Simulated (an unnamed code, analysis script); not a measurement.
**TlCrO2: magnetic anisotropy by several levels**

Aim: the energy of TlCrO2 against the direction of its moments, and how it hangs on mesh and method.

Main program and level: unnamed code; PBE with U = 3.5 eV on Cr d (ortho-atomic projectors), PAW set soft_1.

This account leaves out most program logs.

### 1. Set-up

It takes space group P-3m1 (No. 164, trigonal). The conventional cell has a = 3.611 Å, b = 3.611 Å, c = 6.983 Å, α = 90.00°, β = 90.00°, γ = 120.00°. Nearest to Cr lie 6 O at 2.45 Å. Nearest to Tl lie 6 O at 3.04 Å. Nearest to O lie 3 Cr at 2.45 Å. Invented: TlCrTe2 (P-3m1) with O for Te. Farther neighbours and most contacts between anions are not listed.

Structure file:

```cif
data_structure
_symmetry_space_group_name_H-M 'P-3m1'
_symmetry_Int_Tables_number 164
_cell_length_a 3.6106
_cell_length_b 3.6106
_cell_length_c 6.9834
_cell_angle_alpha 90.000
_cell_angle_beta 90.000
_cell_angle_gamma 120.000
_cell_volume 78.84
loop_
_atom_site_label
_atom_site_type_symbol
_atom_site_symmetry_multiplicity
_atom_site_Wyckoff_symbol
_atom_site_fract_x
_atom_site_fract_y
_atom_site_fract_z
_atom_site_occupancy
Cr1 Cr 1 b 0.00000 0.00000 0.50000 1
Tl1 Tl 1 a 0.00000 0.00000 0.00000 1
O1 O 2 d 0.66667 0.33333 0.68330 1
```

The cell was made by swapping elements in a known structure type, so the compound is hypothetical in this form.

### 2. Starting state

First a free collinear run, to see which state the typed moments lead to.

File input.yaml:

```yaml
crystal:
  lattice:
    - [3.610625, 0.0, 0.0]
    - [-1.805312, 3.126893, 0.0]
    - [0.0, 0.0, 6.983358]
  atoms:
    - { symbol: Cr, position: [0.0, 0.0, 0.5], spin: 3.0 }
    - { symbol: Tl, position: [0.0, 0.0, 0.0] }
    - { symbol: O, position: [0.66666667, 0.33333333, 0.68330262] }
    - { symbol: O, position: [0.33333333, 0.66666667, 0.31669738] }
magnetization:
  spin_polarized: true
kpoints:
  mp_grid: { grid: [6, 6, 3] }
hamiltonian:
  xc: pbe
  hubbard:
    projectors: ortho-atomic
    sites: [{ species: Cr, l: d, u_eff: 3.5 }]
  pseudopotentials: { kind: paw, paw: { folder: soft_1 } }
scf:
  occupations: { method: fermi_dirac, width: 0.05 }
  max_iter: 120
  convergence: { dr2_threshold: 1.0e-08 }
output:
  write_density: true
  write_potential: true
  elf: true
  volumetric_format: npy
```

Command:

```sh
> dft run input.yaml --threads 4 --pin off --max-ram 8192MiB --backend cpu --events-out ev --progress --plain --runs-dir out
```

Run time: 4.9 s. Hardware: 4 threads of Arm Neoverse V1, shared host; peak memory 0.36 GiB; 10 s of CPU time.

Spin moment in the atom's sphere by atom:

| atom | spin moment in the atom's sphere (μB) |
| --- | --- |
| Cr1 | 3.34 |
| Tl2 | -0.01 |
| O3 | -0.40 |
| O4 | -0.40 |

Tables count atoms from 1; parts of the log count from 0.

The run ends ferromagnetic on the main sites, with smaller opposed moments on others, with a net moment of 3 μB a cell. With one Cr atom carrying the moment, parallel order of its images is forced by the cell, not found.

Spin density in the ac plane at fractional y = 0.000, with atoms of Cr and Tl within 0.2 Å of it.

Ten even steps from '0' (0.0 e/Å³) to '9' (5.0 e/Å³), each cell a mean:
```
00000000000000
00000000000000
00000000000000
00000000000000
00000000000000
00000000000000
00000000000000
00000000000000
00000000000000
21000000000001
53100000000024
96200000000137
75200000000025
32000000000012
10000000000000
00000000000000
00000000000000
00000000000000
00000000000000
00000000000000
00000000000000
00000000000000
00000000000000
00000000000000
```
Columns run along a (3.6 Å), rows up along c (7.0 Å). Atoms in or near the plane, at fractional coordinates: Cr at (0.00, 0.50), Tl at (0.00, 0.00).

Valence density in the ac plane at fractional y = 0.000, with atoms of Cr and Tl within 0.2 Å of it. It is the smooth field of the valence electrons, not physical close to the nuclei.

Values in e/Å³, 24 rows by 14 columns, each cell a mean:
```
 6  5  3  1  0  0  0  0  0  0  1  2  3  5
 4  3  2  1  0  0  0  0  0  0  0  1  2  3
 1  1  1  0  0  0  0  0  0  0  0  0  1  1
 0  0  0  0  0  0  0  0  0  0  0  0  0  0
 0  0  0  0  0  0  0  0  0  0  0  0  0  0
 0  0  0  0  0  0  0  0  0  0  0  0  0  0
 0  0  0  0  0  0  0  0  0  0  0  0  0  0
 0  0  0  0  0  0  0  0  0  0  0  0  0  0
 1  0  0  0  0  0  0  0  0  0  0  0  0  0
 4  3  1  0  0  0  0  0  0  0  0  0  1  3
12  8  3  1  0  0  0  0  0  0  0  1  4  9
21 14  5  1  0  0  0  0  0  0  0  2  7 16
16 11  4  1  0  0  0  0  0  0  0  1  6 12
 5  4  1  0  0  0  0  0  0  0  0  1  2  4
 1  1  0  0  0  0  0  0  0  0  0  0  0  1
 0  0  0  0  0  0  0  0  0  0  0  0  0  0
 0  0  0  0  0  0  0  0  0  0  0  0  0  0
 0  0  0  0  0  0  0  0  0  0  0  0  0  0
 0  0  0  0  0  0  0  0  0  0  0  0  0  0
 0  0  0  0  0  0  0  0  0  0  0  0  0  0
 1  1  1  0  0  0  0  0  0  0  0  0  1  1
 3  2  1  1  0  0  0  0  0  0  0  1  2  2
 5  4  3  1  0  0  0  0  0  0  1  2  3  5
 7  5  3  2  1  0  0  0  0  0  1  2  4  6
```
Columns run along a (3.6 Å), rows up along c (7.0 Å). Atoms in or near the plane, at fractional coordinates: Cr at (0.00, 0.50), Tl at (0.00, 0.00).

ELF in the ac plane at fractional y = 0.000, with atoms of Cr and Tl within 0.2 Å of it. It is the smooth field of the valence electrons, not physical close to the nuclei.

Ten even steps from '0' (0.04) to '9' (0.91), each cell a mean:
```
00244210134310
12343200123432
44432100012344
43310000001233
21100011100011
00000233310000
00002355431000
10012455532000
32101344431012
65210122210135
87520011000357
98631000001479
98520000001368
75310122110146
43101234321023
11012455532001
00012455532000
00001244321000
11000122100001
33210000000123
44431000012344
23443100023443
00244200134420
20144310134310
```
Columns run along a (3.6 Å), rows up along c (7.0 Å). Atoms in or near the plane, at fractional coordinates: Cr at (0.00, 0.50), Tl at (0.00, 0.00).

The folder named start holds the saved collinear state.

### 3. Moments along [001], mesh 4×4×2

Spin–orbit coupling ties the moments to the lattice. One self-consistent run is made for each direction, alike in all else, and the energies are subtracted.

File input.yaml:

```yaml
crystal:
  lattice:
    - [3.610625, 0.0, 0.0]
    - [-1.805312, 3.126893, 0.0]
    - [0.0, 0.0, 6.983358]
  atoms:
    - { symbol: Cr, position: [0.0, 0.0, 0.5], spin: 3.34, spin_axis: [0.0, 0.0, 1.0] }
    - { symbol: Tl, position: [0.0, 0.0, 0.0] }
    - { symbol: O, position: [0.66666667, 0.33333333, 0.68330262] }
    - { symbol: O, position: [0.33333333, 0.66666667, 0.31669738] }
kpoints:
  mp_grid: { grid: [4, 4, 2] }
hamiltonian:
  xc: pbe
  hubbard:
    projectors: ortho-atomic
    sites: [{ species: Cr, l: d, u_eff: 3.5 }]
  pseudopotentials: { kind: paw_fr, paw: { folder: soft_1 } }
scf:
  occupations: { method: fermi_dirac, width: 0.05 }
  max_iter: 120
  convergence: { dr2_threshold: 1.0e-08 }
basis:
  ecutwfc: 420.0
magnetization:
  noncollinear: true
  spin_orbit: true
output:
  hubbard: { sites: [{ species: Cr, l: d }] }
  write_density: true
  write_potential: true
  elf: true
  volumetric_format: npy
```

Command:

```sh
> dft run input.yaml --threads 1 --pin off --max-ram 2048MiB --backend cpu --events-out ev --progress --plain --runs-dir out
```

Run time: 26 s. Hardware: 1 thread; peak memory 0.55 GiB.

It ends ferromagnetic, with 3.35 μB on the largest site. The orbital moment of Cr no. 1 has a size of 0.044 μB.

Orbital moment of the d or f shell by atom:

| atom | x (μB) | y (μB) | z (μB) | size |
| --- | --- | --- | --- | --- |
| Cr1 | 0.0000 | 0.0000 | -0.0437 | 0.0437 |

### 4. Moments along [100], mesh 4×4×2

input.yaml: that of step 3 with these lines changed.

```diff
@@ -6,3 +6,3 @@
   atoms:
-    - { symbol: Cr, position: [0.0, 0.0, 0.5], spin: 3.34, spin_axis: [0.0, 0.0, 1.0] }
+    - { symbol: Cr, position: [0.0, 0.0, 0.5], spin: 3.34, spin_axis: [1.0, 0.0, 0.0] }
     - { symbol: Tl, position: [0.0, 0.0, 0.0] }
@@ -29,5 +29 @@
   hubbard: { sites: [{ species: Cr, l: d }] }
-  write_density: true
-  write_potential: true
-  elf: true
-  volumetric_format: npy
```

The job ended after 39 s (1 thread; peak memory 0.58 GiB).

It ends ferromagnetic, with 3.35 μB on the largest site. The orbital moment of Cr no. 1 has a size of 0.041 μB.

Between step 3 and this run (direction [100]) the value for the largest orbital moment of the d or f shell moves from 0.0437 μB to 0.0412 μB (-6 %).

### 5. Moments along [120], mesh 4×4×2

input.yaml: that of step 4 with these lines changed.

```diff
@@ -6,3 +6,3 @@
   atoms:
-    - { symbol: Cr, position: [0.0, 0.0, 0.5], spin: 3.34, spin_axis: [1.0, 0.0, 0.0] }
+    - { symbol: Cr, position: [0.0, 0.0, 0.5], spin: 3.34, spin_axis: [0.0, 1.0, 0.0] }
     - { symbol: Tl, position: [0.0, 0.0, 0.0] }
```

The job ended after 48 s (1 thread; peak memory 0.59 GiB).

It ends ferromagnetic, with 3.35 μB on the largest site. The orbital moment of Cr no. 1 has a size of 0.041 μB.

For the largest orbital moment of the d or f shell, step 3 gave 0.0437 μB; this run, with direction [120], gives 0.0412 μB (-6 %).

### 6. Moments along [001], mesh 6×6×3

The anisotropy is a small difference of large sums over k, so the mesh is changed to 6×6×3.

input.yaml: that of step 5 with these lines changed.

```diff
@@ -6,3 +6,3 @@
   atoms:
-    - { symbol: Cr, position: [0.0, 0.0, 0.5], spin: 3.34, spin_axis: [0.0, 1.0, 0.0] }
+    - { symbol: Cr, position: [0.0, 0.0, 0.5], spin: 3.34, spin_axis: [0.0, 0.0, 1.0] }
     - { symbol: Tl, position: [0.0, 0.0, 0.0] }
@@ -11,3 +11,3 @@
 kpoints:
-  mp_grid: { grid: [4, 4, 2] }
+  mp_grid: { grid: [6, 6, 3] }
 hamiltonian:
```

It took 53 s on 1 thread; peak memory 0.61 GiB.

It ends ferromagnetic, with 3.34 μB on the largest site. The orbital moment of Cr no. 1 has a size of 0.044 μB.

### 7. Force theorem on 6×6×3

The force theorem adds spin–orbit coupling to the states of one collinear run, with charge and longitudinal magnetisation frozen, and gives all directions at once.

File input.yaml:

```yaml
crystal:
  lattice:
    - [3.610625, 0.0, 0.0]
    - [-1.805312, 3.126893, 0.0]
    - [0.0, 0.0, 6.983358]
  atoms:
    - { symbol: Cr, position: [0.0, 0.0, 0.5], spin: 3.34 }
    - { symbol: Tl, position: [0.0, 0.0, 0.0] }
    - { symbol: O, position: [0.66666667, 0.33333333, 0.68330262] }
    - { symbol: O, position: [0.33333333, 0.66666667, 0.31669738] }
magnetization:
  spin_polarized: true
kpoints:
  mp_grid: { grid: [6, 6, 3] }
hamiltonian:
  xc: pbe
  hubbard:
    projectors: ortho-atomic
    sites: [{ species: Cr, l: d, u_eff: 3.5 }]
  pseudopotentials: { kind: paw, paw: { folder: soft_1 } }
scf:
  occupations: { method: fermi_dirac, width: 0.05 }
  max_iter: 120
  convergence: { dr2_threshold: 1.0e-08 }
basis:
  ecutwfc: 420.0
output:
  eigenstates:
    nscf_kmesh: { grid: [6, 6, 3] }
    top_band: c39
    magnetocrystalline_anisotropy:
      directions:
        - [0.0, 0.0, 1.0]
        - [1.0, 0.0, 0.0]
        - [0.0, 1.0, 0.0]
        - [0.707107, 0.0, 0.707107]
checkpoint:
  read: start
```

Elapsed: 99 s, on 1 thread; peak memory 0.37 GiB.

magnetocrystalline_anisotropy.tsv:

```text
# direction_x	direction_y	direction_z	energy_mev	energy_tetrahedra_mev	beyond_first_order_mev	atom_0_mev	atom_1_mev	atom_2_mev	atom_3_mev	orbital_0_along_direction_mub	orbital_1_along_direction_mub	orbital_2_along_direction_mub	orbital_3_along_direction_mub
# format = dft-magnetocrystalline-anisotropy/3
# nscf_kmesh_grid = 6 6 3
# nscf_kmesh_shift = 0 0 0
# n_bands = 59
# occupation_method = fermi_dirac
# smearing_width_ev = 0.05
# xc_rung = gga
# a1_ang = 3.61063 -2.88675e-07 0
# a2_ang = -1.80531 3.12689 0
# a3_ang = 0 0 6.98336
# atom = 0 Cr 0 0 0.5
# atom = 1 Tl 0 0 0
# atom = 2 O 0.666667 0.333333 0.683303
# atom = 3 O 0.333333 0.666667 0.316697
# kernel_functional = own
# kernel_scale = 1.05784
# goldstone_residual = 0.00998273
# bands_end_over_fermi_ev = 30.3788
# easy_direction_run = 0
# easy_direction_tetrahedra = 0
0	0	1	0	0	7.05149e-05	0	0	0	0	-0.045885	-0.00178741	0.00169725	0.00169725
1	0	0	0.0685404	0.0658274	9.10843e-05	0.0755546	-0.00558953	-7.14673e-05	-7.14673e-05	-0.0418105	-0.00171218	0.00113763	0.00113763
0	1	0	0.0685403	0.0658274	9.10845e-05	0.0755546	-0.00558975	-7.14677e-05	-7.14678e-05	-0.0418105	-0.00171218	0.00113763	0.00113763
0.707107	0	0.707107	0.0342693	0.032879	8.43443e-05	0.0377519	-0.00271104	-3.90287e-05	-3.90287e-05	-0.0438478	-0.00174975	0.00141658	0.00141658
```

### 8. Moments along [001], mesh 6×6×3

A narrower smearing tests how far the result hangs on the filling of levels near the Fermi energy.

File input.yaml:

```yaml
crystal:
  lattice:
    - [3.610625, 0.0, 0.0]
    - [-1.805312, 3.126893, 0.0]
    - [0.0, 0.0, 6.983358]
  atoms:
    - { symbol: Cr, position: [0.0, 0.0, 0.5], spin: 3.34, spin_axis: [0.0, 0.0, 1.0] }
    - { symbol: Tl, position: [0.0, 0.0, 0.0] }
    - { symbol: O, position: [0.66666667, 0.33333333, 0.68330262] }
    - { symbol: O, position: [0.33333333, 0.66666667, 0.31669738] }
kpoints:
  mp_grid: { grid: [6, 6, 3] }
hamiltonian:
  xc: pbe
  hubbard:
    projectors: ortho-atomic
    sites: [{ species: Cr, l: d, u_eff: 3.5 }]
  pseudopotentials: { kind: paw_fr, paw: { folder: soft_1 } }
scf:
  occupations: { method: fermi_dirac, width: 0.025 }
  max_iter: 120
  convergence: { dr2_threshold: 1.0e-08 }
basis:
  ecutwfc: 420.0
magnetization:
  noncollinear: true
  spin_orbit: true
output:
  hubbard: { sites: [{ species: Cr, l: d }] }
```

The job ended after 55 s (1 thread; peak memory 0.6 GiB).

It ends ferromagnetic, with 3.34 μB on the largest site. The orbital moment of Cr no. 1 has a size of 0.044 μB.

The spin–orbit runs not shown (7) differ from those above in the direction alone.

### 9. Analysis

Directions (Cartesian, up to a sign that does not matter): [001] = (0, 0, 1); [100] = (1, 0, 0); [120] = (0, 1, 0); 45 degrees from [001] = (0.707, 0, 0.707).

Energies by direction:

| method | basis | mesh | smearing (eV) | E [001] (meV/cell) | E [100] (meV/cell) | E [120] (meV/cell) | E 45 degrees from [001] (meV/cell) | cost of the runs that converged (core minutes) |
| --- | --- | --- | --- | --- | --- | --- | --- | --- |
| self-consistent | PAW set soft_1 | 4x4x2 | 0.05 | 0 | 0.0778 | 0.0778 | 0.0389 | 2.761 |
| self-consistent | PAW set soft_1 | 6x6x3 | 0.05 | 0 | 0.0571 | 0.0571 | 0.0285 | 6.097 |
| force theorem | PAW set soft_1 | 6x6x3 | 0.05 | 0 | 0.0685 | 0.0685 | 0.0343 | 1.645 |
| self-consistent | PAW set soft_1 | 6x6x3 | 0.025 | 0 | 0.0545 | 0.0545 | 0.0272 | 6.522 |

Atoms are numbered from 1 in the order of the input (the log counts from 0); those that repeat these sizes, with either sign, are left out. Spin and orbital moments of the d and f shells:

| method | basis | mesh | direction | atom | shell spin along it (μB) | orbital moment along it (μB) |
| --- | --- | --- | --- | --- | --- | --- |
| self-consistent | PAW set soft_1 | 4x4x2 | [001] | Cr no. 1 | 3.714 | -0.0437 |
| self-consistent | PAW set soft_1 | 4x4x2 | [100] | Cr no. 1 | 3.714 | -0.0412 |
| self-consistent | PAW set soft_1 | 4x4x2 | [120] | Cr no. 1 | 3.714 | -0.0412 |
| self-consistent | PAW set soft_1 | 4x4x2 | 45 degrees from [001] | Cr no. 1 | 3.714 | -0.0425 |
| self-consistent | PAW set soft_1 | 6x6x3 | [001] | Cr no. 1 | 3.704 | -0.0436 |
| self-consistent | PAW set soft_1 | 6x6x3 | [100] | Cr no. 1 | 3.704 | -0.0406 |
| self-consistent | PAW set soft_1 | 6x6x3 | [120] | Cr no. 1 | 3.704 | -0.0406 |
| self-consistent | PAW set soft_1 | 6x6x3 | 45 degrees from [001] | Cr no. 1 | 3.704 | -0.0421 |

### 10. Summary of results

| Item | Value |
| --- | --- |
| easy direction among those tried, spin–orbit part | [001] |
| hardest less easiest direction, mesh 6x6x3 | 0.0571 meV a cell of 4 atoms |
| orbital moment of Cr no. 1 along its axis, moments [001] | -0.0436 μB |

What this shows: The easy direction among those tried is [001], by 0.0571 meV a cell against the hardest one tried, on the mesh 6x6x3. All levels agree on the spin–orbit part's easy direction. E([100]) − E([001]) runs from 0.0545 to 0.0778 meV over the levels, while their cost spans 1.6 to 6.5 core minutes. On the mesh 6x6x3 the force theorem gives 0.0685 meV for E([100]) − E([001]) where self-consistent runs give 0.0571, at 0.27 times their cost. The size of the anisotropy is not settled between the levels. These are free energies at a smearing of 0.05 eV; extrapolated to zero smearing, E([100]) − E([001]) on the finest mesh is 0.0500 meV in place of 0.0571. On Cr no. 1 the orbital moment's part along the typed axis, for moments [001], is opposed to the spin, 1.2 % of it. Under a U each direction can settle in its own orbital filling, and a small difference of fillings would enter these energies unseen. Magnetic dipole terms are not in these energies. Point dipoles of the size of the site spins, for a spherical sample, add -0.044 meV for «[100]», -0.044 meV for «[120]» and -0.022 meV for «45 degrees from [001]» against «[001]», which leaves the lowest direction as it is. All of this holds for the ferromagnetic order, the only one run; whether the real compound orders so, or at all, is not tested, and the easy axis hangs on it.

[Logs and program files are shortened in this print: banners, set-up blocks, solver, clock and traceback lines can be left out without a mark of their own.]

[Logs are printed without paths, hosts, clocks, repeated set-up lines and the standing remarks that a program may print on its own settings, such as how far it seeks lower states.]

[Hosts, paths, dates, database ids (printed as entryN), source tags and the programs' standing remarks are cut or masked in the printed files.]
